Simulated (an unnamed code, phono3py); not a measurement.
**Heat carried by phonons in TePb (Fm-3m)**

Wanted: κ(T), lifetimes and mean free paths for TePb.

Experimental results on record:
- thermal conductivity 2.4 W/m/K near room temperature (given in “Ultralow thermal conductivity from transverse acoustic phonon suppression in distorted crystalline \alpha-MgAgSb”, 2020, arxiv:2001.07070)
- thermal conductivity 2.4 W/m/K near room temperature (given in “Ultralow thermal conductivity from transverse acoustic phonon suppression in distorted crystalline α-MgAgSb”, 2020, pmc:7029039)

Main program and level: unnamed code; DFT LDA, scalar-relativistic, plane waves, PAW; PAW set soft_1.

Experimental background.

“Lattice Properties of PbX (X = S, Se, Te): Experimental Studies and ab initio Calculations Including Spin-Orbit Effects” (2008, arxiv:0808.3152) quotes from earlier work for PbTe, rock salt (bulk crystal, 5 K): infrared mode (TO at Gamma) 18 cm⁻¹ [soft, strongly anharmonic mode near a ferroelectric instability].

### Step 1. Set-up

It takes space group Fm-3m (No. 225, cubic). The conventional cell has a = 6.462 Å, b = 6.462 Å, c = 6.462 Å, α = 90.00°, β = 90.00°, γ = 90.00°. Nearest to Te lie 6 Pb at 3.23 Å. Pb has 6 Te at 3.23 Å nearest. Farther neighbours and most contacts between anions are not listed.

As a file:

```cif
data_structure
_symmetry_space_group_name_H-M 'Fm-3m'
_symmetry_Int_Tables_number 225
_cell_length_a 6.4620
_cell_length_b 6.4620
_cell_length_c 6.4620
_cell_angle_alpha 90.000
_cell_angle_beta 90.000
_cell_angle_gamma 90.000
_cell_volume 269.84
loop_
_atom_site_label
_atom_site_type_symbol
_atom_site_symmetry_multiplicity
_atom_site_Wyckoff_symbol
_atom_site_fract_x
_atom_site_fract_y
_atom_site_fract_z
_atom_site_occupancy
Te1 Te 4 b 0.50000 0.00000 0.00000 1
Pb1 Pb 4 a 0.00000 0.00000 0.00000 1
```

### Step 2. Probe on a coarse mesh

Before spending time, one coarse run tells the gap and the pressure of the starting cell.

Contents of input.yaml:

```yaml
crystal:
  lattice:
    - [0.0, 3.231, 3.231]
    - [3.231, 0.0, 3.231]
    - [3.231, 3.231, 0.0]
  atoms:
    - { symbol: Te, position: [0.5, 0.5, 0.5] }
    - { symbol: Pb, position: [0.0, 0.0, 0.0] }
kpoints:
  mp_grid: { grid: [6, 6, 6] }
hamiltonian:
  xc: lda
  pseudopotentials: { kind: paw, paw: { folder: soft_1 }, xc_functional: pbe }
scf:
  occupations: { method: gaussian, width: 0.1 }
  lower_state_search: "off"
output:
  forces: true
  stress: true
  eigenvalues: true
```

On the command line:

```
dft run input.yaml --threads 8 --pin off --max-ram 19456MiB --backend cpu --events-out ev --progress --plain --runs-dir out
```

Numbers of over 12 decimals in the logs are rounded to 6 here.

Output:

```text
Engine: dft, aarch64-unknown-linux-gnu
Pseudopotentials: kind: paw
Pseudopotential: Te, paw, valence charge 16, recommended cutoff 420 eV (normal), soft_1/Te.paw
Pseudopotential: Pb, paw, valence charge 14, recommended cutoff 420 eV (normal), soft_1/Pb.paw
Functional definition: SPW92
  exchange = slater_x
  correlation = pw_c
Crystal: 2 atoms, lattice volume = 67.459 Å³
Basis set: ecut = 420 eV, 1363 PW (Γ)
Bands: 19, of which v1, the nominal top of the filled ones, is band 15 counted from 1 (14 counted from 0)
Symmetry: 48 space group operations
Space group: Fm-3m (ITA 225), of the structure as read, at distance tolerance 4.1e-5 Å
k-points: 16 of 216
Non-local potential: Te, projectors of the file, l = 0: 2, l = 1: 2, l = 2: 2, l = 3: 1
Non-local potential: Pb, projectors of the file, l = 0: 2, l = 1: 2, l = 2: 2, l = 3: 1
PAW form: soft (Blöchl's): semilocal exchange-correlation on the pseudo side does not see the compensation charge
PAW frozen core: Te, regenerated for the run's functional, and the local potential with it (the file was generated under x = pbe(κ = 0.804, μ = 0.219515), c = pbe(β = 0.066725))
PAW frozen core: Pb, regenerated for the run's functional, and the local potential with it (the file was generated under x = pbe(κ = 0.804, μ = 0.219515), c = pbe(β = 0.066725))
PAW one-centre angular grid: Te, 590 points (default); XC on 64 Gauss nodes
PAW one-centre angular grid: Pb, 590 points (default); XC on 64 Gauss nodes
Initial density: superposition of atomic densities (chi_scale 0.1, normalization cell, long waves kept (reshape's long-wave potential 0.00 eV rms))
Initial wavefunctions: pseudopotential atomic-orbital guess
Functional: x = slater, c = lda
SCF iter   1: F=—  HF=-18432.542931 eV  |F-HF|=—  |Δ(HF+E_count)|=         —  Δρ=2.57e-2  dr2=1.25e0  ethr=3.10e-3  ⟨swp⟩=7.4  Hψ=1754  notcnv=0
preconditioner: auto → none  [insulator: Δε(μ)=0.960 eV  Ē_g=14.175 eV  σ=0.100 eV  W_gap=1.00  n_scr=14 (ndim 8)  ℏωp=20.2 eV  f_vac=0.000  D(μ)=0.00/eV (n_scr^D=0)  ε∞_Penn≈3.0]
SCF iter   2: F=—  HF=-18432.163550 eV  |F-HF|=—  |Δ(HF+E_count)|=   3.79e-1  Δρ=9.15e-3  dr2=1.11e-1  ethr=3.10e-3  ⟨swp⟩=3.9  Hψ=717  notcnv=0
SCF iter   3: F=—  HF=-18432.120300 eV  |F-HF|=—  |Δ(HF+E_count)|=   4.32e-2  Δρ=2.92e-3  dr2=4.93e-3  ethr=3.71e-4  ⟨swp⟩=2.9  Hψ=716  notcnv=0
SCF iter   4: F=—  HF=-18432.118929 eV  |F-HF|=—  |Δ(HF+E_count)|=   1.37e-3  Δρ=6.13e-4  dr2=2.21e-4  ethr=1.64e-5  ⟨swp⟩=2.0  Hψ=530  notcnv=0
SCF iter   5: F=—  HF=-18432.118888 eV  |F-HF|=—  |Δ(HF+E_count)|=   4.09e-5  Δρ=6.38e-5  dr2=2.36e-6  ethr=7.35e-7  ⟨swp⟩=2.2  Hψ=422  notcnv=0
SCF iter   6: F=—  HF=-18432.118893 eV  |F-HF|=—  |Δ(HF+E_count)|=   4.49e-6  Δρ=1.52e-5  dr2=5.63e-8  ethr=3.33e-10  ⟨swp⟩=8.4  Hψ=1805  notcnv=0
SCF iter   7: F=-18432.118893 eV  HF=-18432.118893 eV  |F-HF|=3.86e-9  |Δ(HF+E_count)|=   4.20e-8  Δρ=2.99e-6  dr2=6.18e-9  ethr=1.88e-10  ⟨swp⟩=2.9  Hψ=1079  notcnv=0
SCF 1 converged in 7 iterations: F = -18432.118893 eV  dr2 = 6.18e-9
  greatest PAW one-centre occupation: 0.999 electrons in one spin orbital (limit 2), on the Te atom at site 0 (counted from 0), in its partial waves of l = 2
SCF converged after 7 iterations
Free energy (F): -18432.118893 eV
Harris-Foulkes:  -18432.118893 eV  (|F-HF|=3.86e-9)
Internal energy: -18432.118893 eV  (E = F + TS)
E sigma→0 (E₀):  -18432.118893 eV
Entropy (-TS):   -0.000000 eV (-0.000 meV/atom)
Fermi energy:    8.746542 eV
--- Per-component energies (eV) ---
  E_band       = -322.502914
  E_kinetic    = 465.921946
  E_local      = -2726.749423  (includes V_loc(G=0)·N_el)
  E_nonlocal   = 381.100118
  E_hartree    = 1233.910348
  E_xc         = -326.742640
  E_vxc        = -241.800436  (∫ρ·V_xc dr)
  E_paw        = -14607.241160  (= ΣΔE_a)
  E_vpaw       = -668.795152  (= ΣTr[D̂ρ^β])
  E_aug_tail   = 0.000066  (compensation charges beyond the density's cutoff)
  E_ewald      = -2852.919164
  E_core_change = 0.601018  (= ΣΔE_core)
  E_smearing   = -0.000000  (= −TS)
  E_closure    = -0.000000  (closes the sum)
  Σ components = -18432.118893   (vs F -18432.118893, Δ=0.00e0)
--- Forces (eV/Å), atoms counted from 1 ---
  atom   1  Te     0.00000000    -0.00000000     0.00000000
  atom   2  Pb    -0.00000000     0.00000000    -0.00000000
  max |Σ_I F_I| component: 2.87e-29 eV/Å
--- Stress (GPa, compression-positive) ---
       -1.695426       0.000000      -0.000000
        0.000000      -1.695426       0.000000
        0.000000       0.000000      -1.695426
  P = ⅓ Tr σ = -1.6954 GPa (-16.954 kbar)
--- Band table (eV; the first three rows and the last of 16) ---
  k-point 0: bands = [... 11 lower, 2.6885, 7.1076, 7.1076, 7.1076, 12.4344, 12.4344, 12.4344, 14.2869]
  k-point 1: bands = [... 11 lower, 1.9863, 7.1814, 7.1814, 7.4740, 11.2587, 11.5242, 11.5242, 14.0891]
  k-point 2: bands = [... 11 lower, 0.6194, 7.4024, 7.4024, 8.0297, 9.8175, 10.2437, 10.2437, 15.0099]
  k-point 15: bands = [... 11 lower, 0.5120, 4.2763, 5.0999, 7.1833, 11.1737, 12.7574, 14.3601, 14.3996]
```

It took 1 s on 8 threads of Arm Neoverse V1, shared host; peak memory 0.34 GiB; 2.7 s of CPU time.

Numbers from this step:

| Quantity | Value |
| --- | --- |
| pressure | -1.695 GPa |
| volume per atom | 33.73 Å³/atom |
| gap on the k-mesh | 0.6560 eV |

The start is under -1.7 GPa at this level and looks like an insulator or semiconductor on this mesh.

### Step 3. Relaxation

Phonons are second derivatives about a minimum, so cell and atoms are relaxed first, inside the symmetry of the start.

input.yaml, the sections that differ from step 2:

```yaml
kpoints:
  mp_grid: { grid: [8, 8, 8] }
scf:
  occupations: { method: gaussian, width: 0.02 }
  lower_state_search: "off"
relax:
  adjacent_minimum: "off"
  f_tol: 0.005
  max_steps: 80
  cell: { stress_tol: 0.05 }
# crystal, hamiltonian, output: as in step 2
```

Output:

```text
[...]
Crystal: 2 atoms, lattice volume = 67.459 Å³
Basis set: ecut = 420 eV, 1363 PW (Γ)
Bands: 19, of which v1, the nominal top of the filled ones, is band 15 counted from 1 (14 counted from 0)
Symmetry: 48 space group operations
[...]
k-points: 29 of 512
[...]
SCF iter   1: F=—  HF=-18432.541408 eV  |F-HF|=—  |Δ(HF+E_count)|=         —  Δρ=2.57e-2  dr2=1.25e0  ethr=3.10e-3  ⟨swp⟩=7.8  Hψ=3215  notcnv=0
[...]
SCF iter   7: F=-18432.117764 eV  HF=-18432.117764 eV  |F-HF|=4.26e-9  |Δ(HF+E_count)|=   4.18e-8  Δρ=3.01e-6  dr2=6.62e-9  ethr=1.91e-10  ⟨swp⟩=2.9  Hψ=1913  notcnv=0
SCF 1 converged in 7 iterations: F = -18432.117764 eV  dr2 = 6.62e-9
[...]
relax step   1: F+E_penalty+E_count = -18432.11776387 eV  Δ(F+E_penalty+E_count) = +0.000e0 eV  max|allowed force component| = 1.821e-29 eV/Å  Δτ_max = 0.0000 Å  P = -1.700 GPa  Ω = 67.459 Å³  (7 SCF iters, dr2 threshold 1.00e-7 eV, accepted)
Crystal: 2 atoms, lattice volume = 64.089 Å³
Basis set: ecut = 420 eV, 1243 PW (Γ)
[...]
iter 1 solved again at ethr=2.34e-6 eV; its pass at ethr=3.10e-3 eV (dr2=7.02e-4 eV) is discarded
[...]
SCF iter   6: F=-18432.130473 eV  HF=-18432.130473 eV  |F-HF|=3.64e-11  |Δ(HF+E_count)|=  6.51e-10  Δρ=2.60e-7  dr2=3.96e-11  ethr=5.28e-12  ⟨swp⟩=2.7  Hψ=2086  notcnv=0
SCF 2 converged in 6 iterations: F = -18432.130473 eV  dr2 = 3.96e-11
relax step   2: F+E_penalty+E_count = -18432.13047339 eV  Δ(F+E_penalty+E_count) = -1.271e-2 eV  max|allowed force component| = 1.157e-29 eV/Å  Δτ_max = 0.0000 Å  P = +0.674 GPa  Ω = 64.089 Å³  energy of the carried Pulay correction = +7.215e-4 eV  (6 SCF iters, dr2 threshold 2.00e-7 eV, accepted)
Crystal: 2 atoms, lattice volume = 65.012 Å³
[...]
SCF iter   6: F=-18432.132053 eV  HF=-18432.132053 eV  |F-HF|=2.91e-11  |Δ(HF+E_count)|=  4.40e-10  Δρ=2.35e-7  dr2=2.67e-11  ethr=3.02e-12  ⟨swp⟩=2.1  Hψ=1728  notcnv=0
SCF 3 converged in 6 iterations: F = -18432.132053 eV  dr2 = 2.67e-11
relax step   3: F+E_penalty+E_count = -18432.13205305 eV  Δ(F+E_penalty+E_count) = -1.580e-3 eV  max|allowed force component| = 1.124e-29 eV/Å  Δτ_max = 0.0000 Å  P = -0.045 GPa  Ω = 65.012 Å³  energy of the carried Pulay correction = +5.179e-4 eV  (6 SCF iters, dr2 threshold 2.00e-7 eV, accepted)
[...]
SCF iter   6: F=-18432.131545 eV  HF=-18432.131545 eV  |F-HF|=0.00e0  |Δ(HF+E_count)|=  7.28e-12  Δρ=6.72e-9  dr2=1.11e-14  ethr=1.00e-12  ⟨swp⟩=5.1  Hψ=2542  notcnv=0
SCF 4 converged in 6 iterations: F = -18432.131545 eV  dr2 = 1.11e-14
relax step   4: F+E_penalty+E_count = -18432.13154490 eV  Δ(F+E_penalty+E_count) = +5.082e-4 eV  max|allowed force component| = 1.154e-29 eV/Å  Δτ_max = 0.0000 Å  P = -0.048 GPa  Ω = 65.012 Å³  stress off target by 4.79e-2 GPa  SCF on the basis re-selected at this cell (its energy is not comparable with the rows above)  (6 SCF iters)
basis re-selected at this cell: Δ(F+E_penalty+E_count) = +5.082e-4 eV, ΔP = -0.003 GPa vs the last step (what re-selecting the basis moved, of the pressure what is left beyond the Pulay correction that the steps carried, after the strain that the cell walked since its last selection, with what the two solves' SCF thresholds leave and, on support functions, any second-order correction that the steps lacked; it is no m [...]
SCF converged after 6 iterations
Free energy (F): -18432.131545 eV
[...]
Internal energy: -18432.131545 eV  (E = F + TS)
E sigma→0 (E₀):  -18432.131545 eV
Fermi energy:    9.320521 eV
[...]
--- Stress (GPa, compression-positive) ---
       -0.047878      -0.000000      -0.000000
       -0.000000      -0.047878       0.000000
       -0.000000      -0.000000      -0.047878
  P = ⅓ Tr σ = -0.0479 GPa (-0.479 kbar)
--- Band table (eV; the first three rows and the last of 29) ---
  k-point 0: bands = [... 11 lower, 3.3865, 7.5677, 7.5677, 7.5677, 13.0793, 13.0793, 13.0793, 14.8097]
  k-point 1: bands = [... 11 lower, 2.9101, 7.6108, 7.6108, 7.8388, 12.2773, 12.4677, 12.4677, 14.5938]
  k-point 2: bands = [... 11 lower, 1.8584, 7.7450, 7.7450, 8.3220, 11.0661, 11.4064, 11.4064, 14.9046]
  k-point 28: bands = [... 11 lower, 0.8205, 4.9952, 4.9952, 8.6435, 10.5989, 14.2364, 14.2364, 15.9309]
--- Relaxed structure (3 steps of the walk, 3 accepted, 1 SCFs on fresh bases) ---
  F+E_penalty+E_count = -18432.13154490 eV   max|allowed force component| = 1.154e-29 eV/Å   (the final SCF, on the basis selected at the relaxed cell)
  cell:  # Å, volume = 65.0115 Å³
    - [0, 3.191441, 3.191441]
    - [3.191441, 0, 3.191441]
    - [3.191441, 3.191441, 0]
  atoms:
    - { symbol: Te, position: [0.5, 0.5, 0.5] }
    - { symbol: Pb, position: [0, 0, 0] }
```

The job ended after 2.1 s (8 threads; peak memory 0.39 GiB).

Step by step:

```
step  energy less that of the first step (eV)  largest force component (eV/Å)  pressure (GPa)  volume (Å³)
   1                                   0.0000                          0.0000           -1.70        67.46
   2                                  -0.0127                          0.0000            0.67        64.09
   3                                  -0.0143                          0.0000           -0.05        65.01
  4*                                  -0.0138                          0.0000           -0.05        65.01
```

Relaxation steps marked * repeat the geometry before them on a plane-wave basis chosen anew for their cell, so energy and pressure can jump there.

Forces are held to the 48 operations that the run works with; a distortion that breaks them can't arise in this run.

```
conventional cell, symmetrised  before  after  change
                         a (Å)   6.462  6.383  -1.2 %
                         b (Å)   6.462  6.383  -1.2 %
                         c (Å)   6.462  6.383  -1.2 %
              volume (Å³/atom)   33.73  32.51  -3.6 %
```

Final coordinates:

```xyz
2
Lattice="0.0000 3.1914 3.1914 3.1914 0.0000 3.1914 3.1914 3.1914 0.0000" Properties=species:S:1:pos:R:3 pbc="T T T"
Te    3.1914    3.1914    3.1914
Pb    0.0000    0.0000    0.0000
```

This step gave:

```
pressure          : -0.04788 GPa
gap on the k-mesh : 0.5784 eV
volume per atom   : 32.51 Å³/atom
```

The relaxation ends with a pressure of -0.05 GPa.

(Part 1 of 4 ends here.)

[Logs are printed without paths, hosts, clocks, repeated set-up lines and the standing remarks that a program may print on its own settings, such as how far it seeks lower states.]

[Hosts, paths, dates, database ids (printed as entryN), source tags and the programs' standing remarks are cut or masked in the printed files.]

[A step with changed settings may run another functional than the one named; its input shows which.]
